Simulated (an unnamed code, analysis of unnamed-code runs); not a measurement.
# C_i (4-fold void) in MgB2C2 (Pnnm), charge 0, part 2 of 2

How does the lattice of MgB2C2 (Pnnm) respond to C_i (4-fold void) at charge 0, and which states lie at the filling edge? The model is a cell of 60 host atoms with 1 C put in.

unnamed code; plane-wave PAW DFT, PBEsol; relaxation and single points of a defect supercell.

So far. Step 2 (Relaxation, PBEsol): Among the atoms that came to bonding distance: B11–C61 1.65 Å (from 2.38); C16–C61 1.46 Å (from 2.07); B31–C61 1.65 Å (from 2.07).

## (3) Single point on the relaxed structure

Level of this step: plane-wave PAW DFT, PBEsol; single point of a neutral defect supercell on the structure relaxed with PBEsol; PAW set soft_1 (unnamed code).

This run also reports how far each state near the gap is spread.

File q0.point/input.yaml:

```yaml
crystal:
  checkpoint: "../q0.relax_smeared.run"
  host: checkpoint
basis:
  ecutwfc: 420
  xc_grid: 2
hamiltonian:
  xc: pbesol
  pseudopotentials: { kind: paw, paw: { folder: soft_1 }, xc_functional: pbe }
kpoints:
  mp_grid: { grid: [1, 1, 1] }
scf:
  occupations: { method: fermi_dirac, width: 0.01 }
  max_iter: 100
output:
  forces: true
  eigenvalues: true
  charged_corrections:
    epsilon: [10.49, 6.47, 9.36]
    static_epsilon: [15.97, 10.3, 13.23]
    defect_position: [0.25, 0.75, 0.196341]
  eigenstates: { localisation: true }
  populations: true
  band_densities: [{ bands: [v1, v1] }, { bands: [c1, c1] }]
  write_density: true
  write_potential: true
  volumetric_format: npy
checkpoint:
  read: "../q0.relax_smeared.run"
  write: "../q0.point.run"
  compress: false
  write_wavefunctions: false
  write_every: 100000
```

The run is started by

```sh
$ dft run input.yaml --threads 4 --pin off --max-ram 7536MiB --backend cpu --events-out ev --progress --plain --runs-dir out
```

Numbers of over 12 decimals in the logs are rounded to 6 here.

Log:

```text
[...]
crystal.checkpoint: the structure is that of <dir>, a `relax` run, at its step 19: its result, under pbesol at a charge of 0 e; 61 atoms read, 0 with a starting moment; crystal.structure_sha256 for this input is
[...]
Crystal: 61 atoms, lattice volume = 549.435 Å³
Basis set: ecut = 420 eV, 10723 PW (Γ), exchange–correlation on 120×120×120 points (8 copies of the dense FFT grid, shifted against one another)
Bands: 207, of which v1, the nominal top of the filled ones, is band 146 counted from 1 (145 counted from 0)
Symmetry: 1 space group operations
[...]
k-points: 1
[...]
Stability of the state it starts from, as read at its close in the unpolarized treatment: not read negative (Ritz values of 1 − χ₀K, real part plus size of imaginary part, from 1.1 to 2.0, by its mixing steps under no symmetry)
[...]
SCF iter   1: F=—  HF=-32780.721723 eV  |F-HF|=—  |Δ(HF+E_count)|=         —  Δρ=7.32e-8  dr2=3.18e-11  ethr=1.00e-12  ⟨swp⟩=4.0  Hψ=495  notcnv=0
[...]
SCF iter   2: F=-32780.721723 eV  HF=-32780.721723 eV  |F-HF|=1.46e-11  |Δ(HF+E_count)|=  7.28e-12  Δρ=4.53e-8  dr2=1.42e-11  ethr=1.00e-12  ⟨swp⟩=5.0  Hψ=782  notcnv=0
SCF 1 converged in 2 iterations: F = -32780.721723 eV  dr2 = 1.42e-11
[...]
SCF converged after 2 iterations
Free energy (F): -32780.721723 eV
[...]
Internal energy: -32780.721723 eV  (E = F + TS)
E sigma→0 (E₀):  -32780.721723 eV
Fermi energy:    8.485454 eV
[...]
--- Forces (eV/Å), atoms counted from 1 ---
  atom   1  Mg    -0.00180597    -0.00003328     0.00058372
  atom   2  Mg     0.00036365    -0.00008585     0.00051068
  [... 6 atoms left out ...]
  atom   9  B      0.00413570    -0.00155259     0.00283651
  [... 1 atom left out ...]
  atom  11  B     -0.00051048     0.00256453    -0.00486318
  [... 2 atoms left out ...]
  atom  14  C      0.00009444     0.00011184    -0.00535073
  [... 1 atom left out ...]
  atom  16  C     -0.00137722     0.00148597     0.00754195
  [... 6 atoms left out ...]
  atom  23  Mg     0.00019045    -0.00095195    -0.00014056
  atom  24  Mg    -0.00068858    -0.00043323    -0.00004119
  [... 4 atoms left out ...]
  atom  29  B     -0.00281536     0.00003694     0.00015782
  [... 1 atom left out ...]
  atom  31  B     -0.00135370    -0.00247355     0.00014049
  [... 5 atoms left out ...]
  atom  37  C     -0.00347892    -0.00021174     0.00050183
  [... 23 atoms left out ...]
  atom  61  C      0.00059737    -0.00076129     0.00195989
  max |Σ_I F_I| component: 4.45e-7 eV/Å
--- Band table (eV) ---
[...]
--- Löwdin populations: 61 sites ---
  site symbol       q [e]
     0     Mg      8.3482
     1     Mg      8.3135
  [... 6 atoms left out ...]
     8      B      3.1444
  [... 1 atom left out ...]
    10      B      3.1602
  [... 2 atoms left out ...]
    13      C      4.5898
  [... 1 atom left out ...]
    15      C      4.3016
  [... 6 atoms left out ...]
    22     Mg      8.3354
    23     Mg      8.3217
  [... 4 atoms left out ...]
    28      B      3.1443
  [... 1 atom left out ...]
    30      B      3.1595
  [... 5 atoms left out ...]
    36      C      4.5913
  [... 23 atoms left out ...]
    60      C      4.4360
  spilling = 0.005157 (of n_electrons = 292.000000)
--- Band densities, each state counted as filled ---
  window                                       electrons  max residual (eV)  cut levels
  bands: [v1, v1]                               2.000000             1.3e-9           0
  bands: [c1, c1]                               2.000000             2.2e-6           0
```

Run time: 2.5 s. Hardware: 4 threads of Arm Neoverse V1, shared host; peak memory 0.65 GiB.

From eigenstates.tsv, first k-point; energies on the run's zero. The participation number counts the atoms that a state is spread over, of 61; bands count from 0.

| spin | band | energy (eV) | occupation | participation | largest share on | share |
| --- | --- | --- | --- | --- | --- | --- |
| both | 140 | 7.128 | 2.00 | 33.8 | C57 | 0.08 |
| both | 141 | 7.158 | 2.00 | 21.7 | C14 | 0.14 |
| both | 142 | 7.468 | 2.00 | 28.1 | C55 | 0.06 |
| both | 143 | 7.855 | 2.00 | 23.6 | C20 | 0.05 |
| both | 144 | 8.237 | 2.00 | 32.9 | C16 | 0.07 |
| both | 145 | 8.238 | 2.00 | 35.5 | C61 | 0.07 |
| both | 146 | 8.727 | 0.00 | 14.6 | C61 | 0.18 |
| both | 147 | 9.639 | 0.00 | 32.5 | B52 | 0.08 |
| both | 148 | 10.057 | 0.00 | 27.0 | B10 | 0.07 |
| both | 149 | 10.326 | 0.00 | 46.0 | C61 | 0.06 |
| both | 150 | 10.796 | 0.00 | 30.3 | B52 | 0.07 |

Under PBEsol at the zone centre alone, the highest filled state is spread over 35 of 61 atoms, and the lowest empty one, 0.49 eV above it, is spread over 15 of 61 atoms.

Valence electrons by atom (Löwdin), nearest atoms first, with the excess over far atoms of the same element, which can also hold differences between inequivalent host sites (the log counts sites from 0):

| atom | distance from the centre (Å) | electrons | excess |
| --- | --- | --- | --- |
| C61 | 1.03 | 4.436 | -0.174 |
| B31 | 2.00 | 3.160 | 0.001 |
| C14 | 2.12 | 4.590 | -0.020 |
| B29 | 2.14 | 3.144 | -0.014 |
| B11 | 2.30 | 3.160 | 0.002 |
| C16 | 2.43 | 4.302 | -0.308 |
| B9 | 2.43 | 3.144 | -0.014 |
| Mg24 | 2.52 | 8.322 | 0.001 |

Smooth density of the highest filled band in the ab plane at fractional z = 0.196, through the centre, with atoms of Mg and B and C within 0.45 Å of it.

Ten steps, logarithmic in the rise over the least value, from '0' (-0.01 × 1e-2 Å⁻³) to '9' (9.22 × 1e-2 Å⁻³), each cell a mean:
```
221000000000000111000001
455320000000000000000013
577641000011000000011103
589852101233210000012222
279962111356520000012466
736741001256510000002589
864442100123553100001379
754443100003676410000146
332222110013576530100012
000000110012455532310000
001100000001233324420000
001110000000111013420000
000100101100000002210000
100001213321000000100000
110001213443100000000011
321000001454200000001233
531000000234442100001356
621000000012564200001257
531000000001465210000024
776301110000233100000014
777522320000000000000024
566643431000000000000013
244432431000001111000001
001110210001101121000000
```
Columns run along a (8.5 Å), rows up along b (8.5 Å). Atoms in or near the plane, at fractional coordinates: Mg at (0.01, 0.48), Mg at (0.49, 0.01), B at (0.31, 0.41), B at (0.79, 0.92), B at (0.20, 0.08), B at (0.69, 0.58), C at (0.00, 0.22), C at (0.51, 0.72), C at (0.51, 0.28), C at (0.97, 0.75), C at (0.12, 0.78).

Smooth density of the lowest empty band in the ab plane at fractional z = 0.196, through the centre, with atoms of Mg and B and C within 0.45 Å of it.

Ten steps, logarithmic in the rise over the least value, from '_' (0.00 Å⁻³) to '@' (0.23 Å⁻³), each cell a mean:
```
****++==::..____________________..--++++::..--==
**####**==::______________________..--====::..==
**%%@@##++--..________________....--++######==::
==%%@@@@**--..________..________..--++##%%%%%%++
--==%%%%++..__________....______..::--++##%%@@%%
==--##@@##==::..______....______....::::--==**##
%%==##@@@@##==::..____________..........__--**@@
@@##==##%%##++::..____________........__..==##@@
%%##----++++==::..____________..::::..____--**##
****==........__________________..::::..__..==**
====--..__..::::..____________..........____..--
__....____::====--..__________......________....
::..........==++==..__......______..__________..
::__..::::..::==--..::--::::..____________......
--..__..::----========++==--::..__________..::--
==--..__::----==++++++****==::..__________..--==
**==::____..::------==++++--......____....__::++
**++--..____....::....--++==..______....::::::==
++++--..____________..--****==..____....::--++++
**--..______________..--==++==..______....--++##
**==::______________..::------..__________..--++
----::..______________....::............____..::
....______________________........::--::........
==--::..________________________::==++==::::----
```
Columns run along a (8.5 Å), rows up along b (8.5 Å). Atoms in or near the plane, at fractional coordinates: Mg at (0.01, 0.48), Mg at (0.49, 0.01), B at (0.31, 0.41), B at (0.79, 0.92), B at (0.20, 0.08), B at (0.69, 0.58), C at (0.00, 0.22), C at (0.51, 0.72), C at (0.51, 0.28), C at (0.97, 0.75), C at (0.12, 0.78).

Valence density in the ab plane at fractional z = 0.196, through the centre, with atoms of Mg and B and C within 0.45 Å of it. It is the smooth field of the valence electrons, not physical close to the nuclei.

Values in e/Å³, 13 rows by 16 columns, each cell a mean:
```
 0  0  0  0  0  0  0  1  4  1  0  1  1  1  0  0
 0  1  1  0  0  0  0  0  0  0  0  0  0  1  1  0
 1  2  2  1  0  0  0  1  1  0  0  0  0  0  1  1
 1  1  1  1  0  0  0  1  2  1  0  0  0  0  1  1
 1  0  0  0  0  0  0  0  1  1  1  0  0  0  0  0
 1  0  0  0  0  0  0  0  0  0  1  1  1  0  0  1
12  1  0  0  1  0  0  0  0  0  0  0  1  0  0  6
 3  1  0  0  1  1  1  0  0  0  0  0  0  0  0  1
 0  0  0  0  0  0  1  1  1  0  0  0  0  0  0  1
 1  1  0  0  0  0  0  1  2  1  0  0  0  0  1  1
 2  1  1  0  0  0  0  0  1  1  0  0  0  0  0  1
 1  1  1  1  0  0  0  1  0  0  0  0  0  0  0  0
 0  0  0  1  1  0  0  9  9  0  0  0  0  0  0  0
```
Columns run along a (8.5 Å), rows up along b (8.5 Å). Atoms in or near the plane, at fractional coordinates: Mg at (0.01, 0.48), Mg at (0.49, 0.01), B at (0.31, 0.41), B at (0.79, 0.92), B at (0.20, 0.08), B at (0.69, 0.58), C at (0.00, 0.22), C at (0.51, 0.72), C at (0.51, 0.28), C at (0.97, 0.75), C at (0.12, 0.78).

From the caveats of place-levels on the PBEsol run of this state at the zone centre alone, each cut to its opening words:

- charge 0: its only k-point is the zone centre, where a defect's energies can be off by tenths of an eV or more
- charge 0: the far atoms show a dipole or second moment of the defect's charge, for which the correction takes or leaves out 0.106 eV: further moments aren't read, and [...]
- charge 0: its displacements don't fall off away from the defect: farther atoms stand 0.065 Å off the host's places

## (4) Outcome

```yaml
charge: 0
total_moment: none, the run has no spin polarisation
energy_gained_in_the_first_finished_relaxation_of_this_state_as_set_up: 3.75 eV, from the start as set up
largest_displacement_from_the_places_given_at_the_start: 1.03 Å
neighbours_of_c61: C 1.46, B 1.65, B 1.65, Mg 2.21, Mg 2.21, B 2.57 Å
highest_filled_state_at_the_first_k_point: spread over 35 of 61 atoms
lowest_empty_state_at_the_first_k_point: 0.49 eV above it, spread over 15 of 61 atoms
```

At charge 0 the cell relaxes by 3.75 eV from its start (a figure that depends in part on that start) in its first finished relaxation; after the last one (PBEsol) atoms stand up to 1.03 Å from the places given at the start; at the first k-point the highest filled state is spread over 35 of 61 atoms and the lowest empty one lies 0.49 eV above it. place-levels (PBEsol) holds charge 0 at 0 μB (lowest) and 2 μB (0.15 eV over the lowest), and puts (0/−1) at 0.39 eV above the valence top, with a gap of 1.25 eV. The energy fell by 3.754 eV from the randomly displaced start; against the sites as typed, C61 ends farthest off, by 1.03 Å, once the mean shift is taken out. C61 ends 1.03 Å from where it was put, so the defect's name tells the start alone. What this leaves open: sampling at the zone centre alone can move energies of charged and open-shell states by tenths of an eV or more in cells of this size; the images are only 8.3 Å apart; PBEsol makes the gap too small and tends to spread out bound carriers.

[Logs are printed without paths, hosts, clocks, repeated set-up lines and the standing remarks that a program may print on its own settings, such as how far it seeks lower states.]

[Hosts, paths, dates, database ids (printed as entryN), source tags and the programs' standing remarks are cut or masked in the printed files.]

[A defect's name tells the site on which it was built; relaxed atoms can leave that site.]

[For some hosts the program warned that the k-mesh of the response run may be too coarse for force constants and the static dielectric constant; such warnings are not shown here.]
